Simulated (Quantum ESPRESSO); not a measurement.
# Monolayer T-CdI2, strain +3 %: surface electronic structure, part 4 of 4

Aim: the bands that angle-resolved photoemission would see on monolayer T-CdI2, strain +3 %, and the vacuum level. Spin–orbit coupling is left out of the bands unless a step names it.

Quantum ESPRESSO 7.5; DFT, PBEsol, plane waves, ultrasoft GBRV pseudopotentials, scalar-relativistic.

So far, gap on the k-mesh (eV): step 2 (relaxation) 2.58.

## (5) Bands by layer (continued)

A(k,E), middle over k along the path and E. Zero: valence-band maximum.

Values in eV⁻¹, 12 rows by 16 columns, each cell a mean:
```
0.05 0.17 0.23 0.34 0.33 0.40 0.56 0.50 0.24 0.14 0.11 0.09 0.08 0.12 0.11 0.04
0.01 0.01 0.01 0.02 0.04 0.11 0.11 0.11 0.12 0.09 0.04 0.03 0.04 0.01 0.01 0.01
0.20 0.20 0.20 0.24 0.22 0.15 0.04 0.09 0.20 0.22 0.11 0.02 0.01 0.04 0.17 0.20
0.01 0.02 0.02 0.02 0.02 0.08 0.18 0.14 0.03 0.03 0.13 0.20 0.21 0.18 0.04 0.02
0.01 0.01 0.01 0.01 0.01 0.01 0.01 0.01 0.01 0.01 0.01 0.01 0.01 0.01 0.01 0.01
0.06 0.08 0.08 0.09 0.10 0.11 0.14 0.12 0.07 0.07 0.09 0.10 0.11 0.10 0.08 0.06
0.12 0.10 0.11 0.15 0.26 0.26 0.20 0.24 0.30 0.25 0.21 0.19 0.18 0.14 0.11 0.12
0.29 0.27 0.25 0.24 0.07 0.02 0.01 0.01 0.04 0.14 0.14 0.09 0.09 0.14 0.24 0.29
0.08 0.11 0.17 0.22 0.23 0.23 0.23 0.23 0.23 0.23 0.19 0.16 0.13 0.13 0.10 0.08
0.14 0.11 0.04 0.02 0.01 0.01 0.01 0.01 0.01 0.01 0.03 0.12 0.17 0.17 0.15 0.14
0.00 0.00 0.00 0.00 0.00 0.00 0.00 0.00 0.00 0.00 0.00 0.01 0.01 0.01 0.01 0.00
0.00 0.00 0.00 0.00 0.00 0.00 0.00 0.00 0.00 0.00 0.00 0.05 0.07 0.06 0.04 0.00
```
Columns: k along the path (Å⁻¹) from 0 to 2.27; rows upwards: E (eV) from -6.75 to 6.16.

Peaks of A(k,E) at the labelled points: for each region the eleven nearest the zero at most, each over 6 % of that point's highest, and the highest may be left out; weight and spread sum the levels within three half widths or 0.3 eV, so near peaks share levels. Peaks of the spectral function, the first 40 of 60 rows:

```
point  weight on  E (eV)  A (1/eV)  weight near the peak  rms spread of levels (eV)
    K      total   -3.63     4.013                     1                          0
    K      total   -2.21     8.105                     2                          0
    K      total   -1.77     4.253                     1                          0
    K      total   -0.35      7.99                     2                          0
    K      total    3.31      3.98                     1                          0
    K        top   -3.63     0.872                 0.216                          0
    K        top   -2.21      2.32                  0.57                          0
    K        top   -1.77      1.53                 0.365                          0
    K        top   -0.35     2.607                 0.653                          0
    K        top    3.31     1.056                 0.265                          0
    K     middle   -3.63     0.894                 0.224                          0
    K     middle   -2.21      1.32                  0.33                          0
    K     middle   -1.79     0.137                 0.022                          0
    K     middle   -0.35     0.756                 0.189                          0
    K     middle    3.31      0.97                 0.244                          0
    Γ      total   -2.97     3.963                     1                          0
    Γ      total   -0.49     5.813                     3                      0.079
    Γ      total   -0.33     9.259                     5                      0.177
    Γ      total   -0.05     8.671                     4                      0.141
    Γ      total    2.75     4.014                     1                          0
    Γ      total    4.33     4.033                     1                          0
    Γ      total    5.85     5.385                     4                      0.098
    Γ      total    6.07      12.2                     4                      0.098
    Γ        top   -2.97     0.962                 0.242                          0
    Γ        top   -0.33     3.095                 1.656                      0.174
    Γ        top   -0.05     3.001                 1.371                      0.141
    Γ        top    2.75     0.816                 0.203                          0
    Γ        top    4.33     1.079                 0.268                          0
    Γ        top    5.87     0.966                 0.816                      0.093
    Γ        top    6.07     2.597                 0.816                      0.093
    Γ     middle   -2.97     1.116                 0.283                          0
    Γ     middle   -0.49     0.628                 0.252                      0.084
    Γ     middle   -0.33     0.618                 0.383                      0.188
    Γ     middle   -0.05     0.574                 0.253                      0.141
    Γ     middle    2.75     0.938                 0.235                          0
    Γ     middle    4.33     0.464                 0.114                          0
    Γ     middle    6.07     2.908                 0.751                      0.034
    M      total   -3.69     3.999                     1                          0
    M      total   -2.67     4.042                     1                          0
    M      total   -1.39     4.879                     2                      0.079
```

States with weight above 0.08 nearest the zero at K of the zone, within the window kept, -7.0 to 6.3 eV (levels that the program groups as degenerate share a row):

```
E (eV)  weight, total  weight, top  weight, middle
 -3.63           1.00         0.22            0.22
 -2.20           2.00         0.57            0.33
 -1.77           1.00         0.36            0.02
 -0.35           2.00         0.65            0.19
  3.32           1.00         0.27            0.24
```

States with weight above 0.08 nearest the zero at Γ of the zone, within the window kept, -7.0 to 6.3 eV (levels that the program groups as degenerate share a row):

```
E (eV)  weight, total  weight, top  weight, middle
 -2.97           1.00         0.24            0.28
 -0.50           1.00         0.28            0.13
 -0.33           2.00         0.68            0.12
 -0.05           2.00         0.70            0.13
  2.75           1.00         0.20            0.23
  4.33           1.00         0.27            0.11
  5.85           1.00         0.17            0.02
  6.07           2.00         0.32            0.70
  6.09           1.00         0.33            0.03
```

States with weight above 0.08 nearest the zero at M of the zone, within the window kept, -7.0 to 6.3 eV (levels that the program groups as degenerate share a row):

```
E (eV)  weight, total  weight, top  weight, middle
 -6.98           1.00         0.06            0.62
 -3.69           1.00         0.23            0.21
 -2.67           1.00         0.31            0.12
 -1.39           1.00         0.30            0.11
 -1.24           1.00         0.31            0.14
 -0.24           1.00         0.29            0.12
 -0.10           1.00         0.39            0.03
  2.58           1.00         0.24            0.25
  5.17           1.00         0.29            0.11
```

## (6) Outcome

- ionisation potential: 6.52 eV
- electron affinity (Kohn–Sham): 3.95 eV

What this shows: The valence top of monolayer T-CdI2, strain +3 % lies 6.52 eV below the vacuum and the lowest empty level 3.95 eV. The gap on the path is indirect, from a point between Γ and M to M. The strain counts from the parent's lattice, not from this functional's own. Spin–orbit coupling is left out, which matters for the heavy atoms here. The affinity uses the Kohn–Sham gap, which is too small, so the true affinity is lower and the true ionisation potential usually higher.

Wall times in the study that this comes from, which may hold more runs than are used here (CdI2, 3 atoms, cutoff 544.2 eV), on shared hosts:

| program | run | level | k-mesh | hardware | wall time |
| --- | --- | --- | --- | --- | --- |
| Quantum ESPRESSO's pw.x | relaxation of atoms | PBEsol+D3(BJ) | 6×6×1 | 4 MPI ranks of Intel Xeon at 2.70GHz | 1.7 min |
| Quantum ESPRESSO's pw.x | SCF | PBEsol | 6×6×1 | 4 MPI ranks of Intel Xeon at 2.70GHz | 25 s |
| Quantum ESPRESSO's pp.x and average.x | post-processing | PBEsol | 6×6×1 | 1 thread of Intel Xeon at 2.70GHz | 4.2 s |
| Quantum ESPRESSO's pw.x | bands at fixed density | PBEsol | – | 4 MPI ranks of Intel Xeon at 2.70GHz | 43 s |

Each time is that of one step. Some steps read the files of earlier runs, which need not all be listed here.

[Logs are printed without paths, hosts, clocks, repeated set-up lines and the standing remarks that a program may print on its own settings, such as how far it seeks lower states.]

[Hosts, paths, dates, database ids (printed as entryN), source tags and the programs' standing remarks are cut or masked in the printed files.]

[Maps of the electrostatic potential energy from the unnamed code leave out the sawtooth potential of an applied field or a dipole correction, so their vacuum need not be flat; work functions include it.]
